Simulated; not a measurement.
# V_F (−1) in a 64-atom cell of LiTaF6 (R-3), part 2 of 2

One charge state (−1) of a vacancy in LiTaF6 (R-3), run in a cell of 64 host atoms with 1 F taken out.

Plane-wave PAW DFT, LDA; relaxation and single points of a defect supercell at fixed charge in a uniform background.

So far: Set-up; Relaxing the atoms, LDA.

**3. Single point on the relaxed structure**

Level of this step: plane-wave PAW DFT, LDA; single point of a charged defect supercell on the structure relaxed with LDA.

Defect states can disperse in a cell of this size, so the energy is taken again at a 2×2×2 shifted mesh, on the relaxed structure. This run also reports how far each state near the gap is spread.

The sampling is now a 2×2×2 shifted mesh.

The input, qm1.point/input.yaml:

```yaml
crystal:
  checkpoint: "../qm1.relax_smeared.run"
  host: checkpoint
total_charge: -1
basis:
  ecutwfc: 420
  xc_grid: 2
hamiltonian:
  xc: lda
kpoints:
  mp_grid: { grid: [2, 2, 2], shift: [0.5, 0.5, 0.5] }
scf:
  occupations: { method: fermi_dirac, width: 0.01 }
  max_iter: 60
output:
  forces: true
  eigenvalues: true
  charged_corrections:
    epsilon: 2.33
    static_epsilon: [6.24, 6.24, 6.42]
    defect_position: [0.377305, 0.569513, 0.675165]
  eigenstates: { localisation: true }
  populations: true
  band_densities: [{ bands: [v1, v1] }, { bands: [c1, c1] }]
  write_density: true
  write_potential: true
  volumetric_format: npy
  elf: true
checkpoint:
  write: "../qm1.point.run"
  compress: false
  write_wavefunctions: false
  write_every: 100000
```

Run with:

```bash
$ dft run input.yaml --threads 4 --pin off --max-ram 6594MiB --backend cpu --events-out ev --progress --plain --runs-dir out
```

Numbers of over 12 decimals in the logs are rounded to 6 here.

Log:

```text
[...]
crystal.checkpoint: the structure is that of <dir>, a `relax` run, at its step 14: its result, under lda at a charge of -1 e; 63 atoms read, 0 with a starting moment; no density is read with it (checkpoint.read); crystal.structure_sha256 for this input is
[...]
Crystal: 63 atoms, lattice volume = 779.824 Å³
Basis set: ecut = 420 eV, 15251 PW (Γ), exchange–correlation on 144×144×144 points (8 copies of the dense FFT grid, shifted against one another)
Bands: 292, of which v1, the nominal top of the filled ones, is band 229 counted from 1 (228 counted from 0)
Symmetry: 1 space group operations
[...]
k-points: 4 of 8 (time reversal used)
[...]
SCF iter   1: F=—  HF=-116447.317796 eV  |F-HF|=—  |Δ(HF+E_count)|=         —  Δρ=3.54e-2  dr2=1.43e1  ethr=1.77e-3  ⟨swp⟩=6.0  Hψ=3872  notcnv=0  defer=156
[...]
SCF iter  22: F=-116443.089982 eV  HF=-116443.089982 eV  |F-HF|=3.48e-9  |Δ(HF+E_count)|=   4.90e-9  Δρ=9.24e-7  dr2=9.37e-9  ethr=2.18e-11  ⟨swp⟩=6.0  Hψ=5449  notcnv=0
SCF 1 converged in 22 iterations: F = -116443.089982 eV  dr2 = 9.37e-9
[...]
SCF converged after 22 iterations
Free energy (F): -116443.089982 eV
[...]
Internal energy: -116443.082948 eV  (E = F + TS)
E sigma→0 (E₀):  -116443.086465 eV
Entropy (-TS):   -0.007033 eV (-0.112 meV/atom)
Fermi energy:    7.091013 eV
[...]
--- Forces (eV/Å), atoms counted from 1 ---
  atom   1  Li     0.00615495    -0.00418032     0.02474468
  atom   2  Ta    -0.00648136    -0.01405737    -0.00287979
  [... 10 atoms left out ...]
  atom  13  F     -0.02014812    -0.02964442    -0.00352555
  [... 5 atoms left out ...]
  atom  19  F     -0.02752037    -0.02179427     0.00906670
  [... 5 atoms left out ...]
  atom  25  Li    -0.02799262    -0.00393615     0.03902540
  [... 1 atom left out ...]
  atom  27  F     -0.01331822    -0.00905243    -0.00428104
  [... 1 atom left out ...]
  atom  29  F      0.02451839    -0.00985574    -0.00379762
  atom  30  F     -0.03662945     0.00231585    -0.00436101
  atom  31  F     -0.04525615    -0.04969562     0.00780332
  [... 13 atoms left out ...]
  atom  45  F      0.01657526    -0.00485514     0.00112381
  [... 9 atoms left out ...]
  atom  55  F     -0.00439396     0.02028289    -0.00019423
  [... 1 atom left out ...]
  atom  57  Ta     0.00386130     0.03515924    -0.00041298
  [... 6 atoms left out ...]
  max |Σ_I F_I| component: 7.47e-6 eV/Å
--- Charged-cell corrections in eV (Makov–Payne, q = -1.000 e, ε = 2.330 of the electrons, [6.240, 6.240, 6.420] with the ions) ---
[...]
E_corr1          = +0.968640  (monopole, q²α_M/2εL)
  F Makov-Payne    = n/a  (the rows are of the electrons' constant alone; dft place-levels tells what screens the charge)
[...]
--- Band table (eV) ---
[...]
[... further k-points left out ...]
--- Löwdin populations: 63 sites ---
  site symbol       q [e]
     0     Li      2.2750
     1     Ta     10.9918
  [... 10 atoms left out ...]
    12      F      7.4706
  [... 5 atoms left out ...]
    18      F      7.4828
  [... 5 atoms left out ...]
    24     Li      2.2791
  [... 1 atom left out ...]
    26      F      7.4434
  [... 1 atom left out ...]
    28      F      7.4360
    29      F      7.4383
    30      F      7.4517
  [... 13 atoms left out ...]
    44      F      7.4481
  [... 9 atoms left out ...]
    54      F      7.4423
  [... 1 atom left out ...]
    56     Ta     11.5267
  [... 6 atoms left out ...]
  spilling = 0.004030 (of n_electrons = 458.000000)
--- Band densities, each state counted as filled ---
  window                                       electrons  max residual (eV)  cut levels
  bands: [v1, v1]                               2.000000             3.3e-9           0
  bands: [c1, c1]                               2.000000             6.1e-7           0
```

Wall time 89 s (4 threads of Arm Neoverse V2, shared host); peak memory 4 GiB.

The column dr2 measures how far the density is from self-consistency, as an energy; F and HF (Harris–Foulkes) agree once it is small.

Under LDA at a 2×2×2 shifted mesh the largest force component on this structure is 0.08 eV/Å.

States next to the filling edge at the first k-point, on the run's own zero (eigenstates.tsv). The participation number counts the atoms that a state is spread over, of 63; bands count from 0.

| spin | band | energy (eV) | occupation | participation | largest share on | share |
| --- | --- | --- | --- | --- | --- | --- |
| both | 223 | 0.551 | 2.00 | 18.3 | F13 | 0.12 |
| both | 224 | 0.647 | 2.00 | 6.8 | F45 | 0.33 |
| both | 225 | 1.003 | 2.00 | 4.8 | F19 | 0.35 |
| both | 226 | 1.061 | 2.00 | 3.7 | F35 | 0.38 |
| both | 227 | 1.187 | 2.00 | 2.7 | F19 | 0.54 |
| both | 228 | 6.951 | 2.00 | 6.0 | Ta57 | 0.38 |
| both | 229 | 7.116 | 0.15 | 9.8 | Ta26 | 0.20 |
| both | 230 | 7.121 | 0.09 | 8.7 | Ta26 | 0.27 |
| both | 231 | 7.130 | 0.04 | 10.0 | Ta2 | 0.23 |
| both | 232 | 7.162 | 0.00 | 8.9 | Ta33 | 0.29 |
| both | 233 | 7.169 | 0.00 | 8.4 | Ta33 | 0.28 |

Valence electrons by atom (Löwdin), nearest atoms first, with the excess over far atoms of the same element, which can also hold differences between inequivalent host sites (the log counts sites from 0):

| atom | distance from the centre (Å) | electrons | excess |
| --- | --- | --- | --- |
| Li25 | 2.01 | 2.279 | 0.003 |
| Ta57 | 2.12 | 11.527 | 0.535 |
| F55 | 2.53 | 7.442 | 0.013 |
| F45 | 2.56 | 7.448 | 0.019 |
| F27 | 2.57 | 7.443 | 0.014 |
| F19 | 2.65 | 7.483 | 0.053 |
| F31 | 2.66 | 7.452 | 0.022 |
| F29 | 2.69 | 7.436 | 0.006 |

Valence density in the bc plane at fractional x = 0.376, through the centre, with atoms of F within 0.45 Å of it. It is the smooth field of the valence electrons, not physical close to the nuclei.

Values in units of 1e0 e/Å³, 13 rows by 16 columns, each cell a mean:
```
0.6 2.3 0.9 0.1 0.0 0.0 0.0 0.1 0.8 2.0 0.5 0.1 0.0 0.0 0.0 0.1
0.1 1.3 1.6 0.2 0.0 0.0 0.0 0.0 0.3 2.5 1.7 0.2 0.0 0.0 0.0 0.0
0.3 0.1 0.2 0.1 0.0 0.0 0.0 0.0 0.0 0.1 0.3 0.1 0.1 0.0 0.0 0.1
4.2 3.8 0.3 0.1 0.3 0.3 0.1 0.0 0.0 0.0 0.0 0.1 0.6 0.6 0.1 0.4
2.1 6.0 1.1 0.1 0.3 0.8 0.3 0.1 0.1 0.1 0.0 0.1 1.0 3.3 0.9 0.2
0.4 0.5 0.3 0.1 0.0 0.2 0.2 0.1 0.2 0.2 0.1 0.0 0.1 0.6 0.6 0.3
0.7 1.0 0.2 0.0 0.0 0.0 0.0 0.1 0.3 0.9 0.4 0.1 0.0 0.0 0.0 0.1
0.5 2.5 1.3 0.1 0.0 0.0 0.0 0.0 0.2 2.5 3.5 0.4 0.0 0.0 0.0 0.0
0.1 0.3 0.5 0.1 0.0 0.0 0.0 0.0 0.1 0.3 1.1 0.5 0.1 0.0 0.0 0.0
1.8 0.7 0.1 0.1 0.1 0.1 0.0 0.2 0.8 0.4 0.1 0.1 0.1 0.1 0.0 0.4
5.2 7.0 0.6 0.1 0.8 1.7 0.3 0.3 4.3 6.6 0.7 0.1 0.7 1.3 0.3 0.3
0.6 1.8 0.6 0.1 0.3 1.8 1.0 0.2 0.8 3.0 1.0 0.1 0.3 1.7 0.9 0.2
0.4 0.4 0.1 0.0 0.0 0.1 0.2 0.2 0.5 0.4 0.2 0.1 0.0 0.1 0.2 0.2
```
Columns run along b (10.6 Å), rows up along c (10.6 Å). Atoms in or near the plane, at fractional coordinates: F at (0.06, 0.18), F at (0.06, 0.68), F at (0.64, 0.42), F at (0.57, 0.17), F at (0.61, 0.92), F at (0.81, 0.63).

Electrostatic potential energy in the bc plane at fractional x = 0.376, through the centre, with atoms of F within 0.45 Å of it. With pseudopotentials it is smooth inside the atoms' cores, unlike the true potential.

Ten even steps from '_' (-30 eV) to '@' (11 eV), each cell a mean:
```
%%**--++##%%@@@@@@@@@@@@@@@@@@%%++==**##%%@@@@@@@@@@@@@@@@@@
@@##..__==%%@@@@@@@@@@@@@@@@@@@@==__..**%%@@@@@@@@@@@@@@@@@@
@@@@**::::##@@@@@@@@@@@@@@@@@@@@%%::__--%%@@@@@@@@@@@@@@@@@@
@@@@@@%%##%%@@@@@@@@@@@@@@@@@@@@@@%%**++%%@@@@@@@@@@@@@@@@@@
@@@@@@@@@@@@@@@@@@@@@@@@@@@@@@@@@@@@@@@@@@@@@@@@@@@@@@@@@@@@
##**%%@@@@%%@@@@@@@@@@@@@@@@@@@@@@@@@@@@@@@@@@@@@@@@@@@@@@@@
..__..**@@%%%%%%@@@@@@@@@@@@@@@@@@@@@@@@@@@@@@%%%%@@@@@@@@%%
--____..##%%%%%%%%%%%%@@@@@@@@@@@@@@@@@@@@@@%%++..--%%@@%%%%
##--____++@@@@@@%%%%##%%@@@@@@@@@@@@@@@@@@@@@@##::__--%%%%##
++******%%@@@@@@@@@@@@@@@@%%%%%%%%@@@@@@@@@@@@@@%%++++####**
++==**##%%@@@@@@@@@@@@@@@@%%%%####%%%%@@@@@@@@@@@@@@@@%%%%**
**++++**%%@@@@@@@@@@@@@@@@@@%%%%####%%%%@@@@@@@@@@@@@@@@%%##
%%++--++##%%@@@@@@@@@@@@@@@@@@%%%%++++##@@@@@@@@@@@@@@@@@@@@
@@**....++%%@@@@@@@@@@@@@@@@@@@@%%--__..##@@@@@@@@@@@@@@@@@@
@@@@**::==%%@@@@@@@@@@@@@@@@@@@@@@##::__--%%@@@@@@@@@@@@@@@@
@@@@@@%%%%@@@@@@@@@@@@@@@@@@@@@@@@@@%%****@@@@@@@@@@@@@@@@@@
@@@@@@@@@@@@@@@@@@@@@@@@@@@@@@@@@@@@@@@@@@@@@@@@@@@@@@@@@@@@
****%%@@@@@@@@@@@@@@@@@@@@@@@@%%%%@@@@@@@@@@@@@@@@@@@@@@@@@@
____::##@@@@@@@@@@%%@@@@@@@@@@--..==%%@@@@%%@@@@@@@@@@@@@@##
--____..%%@@@@%%##--==%%@@@@%%--____::%%@@@@%%##++**%%@@%%%%
##--__..**@@@@@@%%--__--%%%%####::____++@@@@@@%%==..==%%%%##
******##%%@@@@@@@@%%++++####******++==##@@@@@@@@%%++++%%%%##
++++**##%%@@@@@@@@@@@@@@%%%%**++==++##%%@@@@@@@@@@@@@@@@%%##
**++++**##%%@@@@@@@@@@@@@@%%%%**++++**##%%@@@@@@@@@@@@@@@@%%
```
Columns run along b (10.6 Å; values clipped at the 3rd and 97th percentile), rows up along c (10.6 Å). Atoms in or near the plane, at fractional coordinates: F at (0.06, 0.18), F at (0.06, 0.68), F at (0.64, 0.42), F at (0.57, 0.17), F at (0.61, 0.92), F at (0.81, 0.63).

ELF in the bc plane at fractional x = 0.376, through the centre, with atoms of F within 0.45 Å of it. It is the smooth field of the valence electrons, not physical close to the nuclei.

Ten even steps from '0' (0.00) to '9' (0.84), each cell a mean:
```
477641000000002565420000000001
489985100000002699873000000000
158998400000000489997200000000
003787410000000147997300000000
420122100000000002454100000024
986200001110012100000012210048
989830025642025752000158862028
976982015885225997300169997314
488995004787424899720038999621
125775101367522577630003799721
111122000013210233320000146521
222100000000000122210000001101
577641000000000267763000000001
589984100000000169887300000001
268997300000000037999720000000
014787300000000002799730000000
420122000000012100135310000035
986200012210036764100001100158
989830047762027999720025652038
976971049997315977971038997215
488994027999721588895027999621
125774002789730136885102699730
111121000146520111343000146520
222100000001100121100000001110
```
Columns run along b (10.6 Å), rows up along c (10.6 Å). Atoms in or near the plane, at fractional coordinates: F at (0.06, 0.18), F at (0.06, 0.68), F at (0.64, 0.42), F at (0.57, 0.17), F at (0.61, 0.92), F at (0.81, 0.63).

From the caveats of place-levels on the LDA run of this state at a 2×2×2 shifted mesh, each cut to its opening words:

- charge −1: how wide its charge is, is not read beside other atoms or cores, and a band state would take no correction
- charge −1: a band-filling correction moves a carrier to the host's band edge, which changes its energy by -0.178 eV
- charge −1: its displacements don't fall off away from the defect: farther atoms stand 0.063 Å off the host's places

**4. Summary of results**

| Item | Value |
| --- | --- |
| charge | −1 |
| total moment | none, the run has no spin polarisation |
| energy gained in the first finished relaxation of this state as set up | 2.38 eV, from the randomly displaced start |
| largest displacement from the ideal sites | 0.69 Å |
| atoms nearest to the centre | Li 2.01, Ta 2.12, F 2.53, F 2.56, F 2.57, F 2.65, F 2.66, F 2.69 Å |
| states at the filling edge | filled in part |

In words: At charge −1 the cell relaxes by 2.38 eV from its start (a figure that depends in part on that start) in its first finished relaxation; after the last one (LDA) atoms stand up to 0.69 Å from the ideal sites. place-levels (LDA) holds charge −1 at 0 μB, and puts (0/−1) at 6.73 eV (with band filling) above the valence top, with a gap of 6.56 eV. The energy fell by 2.375 eV from the randomly displaced start; against the sites as typed, F35 ends farthest off, by 0.69 Å, once the mean shift is taken out. Under LDA at a 2×2×2 shifted mesh, some levels at the filling edge are filled in part, under a smearing of 0.01 eV. Under LDA at a 2×2×2 shifted mesh, the place-levels run that reads this state adds a band-filling term of -0.18 eV, which it does where it finds carriers beyond a band edge of the host. Fixed occupations did not converge here, and a width of 0.01 eV did. Filled and empty levels lie under 1 eV apart, and no spin-polarised run was made, so a triplet could lie lower. What this leaves open: LDA makes the gap too small and tends to spread out bound carriers; spin–orbit coupling, which can matter with heavy atoms, is left out.

[Logs are printed without paths, hosts, clocks, repeated set-up lines and the standing remarks that a program may print on its own settings, such as how far it seeks lower states.]

[Hosts, paths, dates, database ids (printed as entryN), source tags and the programs' standing remarks are cut or masked in the printed files.]

[A defect's name tells the site on which it was built; relaxed atoms can leave that site.]

[For some hosts the program warned that the k-mesh of the response run may be too coarse for force constants and the static dielectric constant; such warnings are not shown here.]
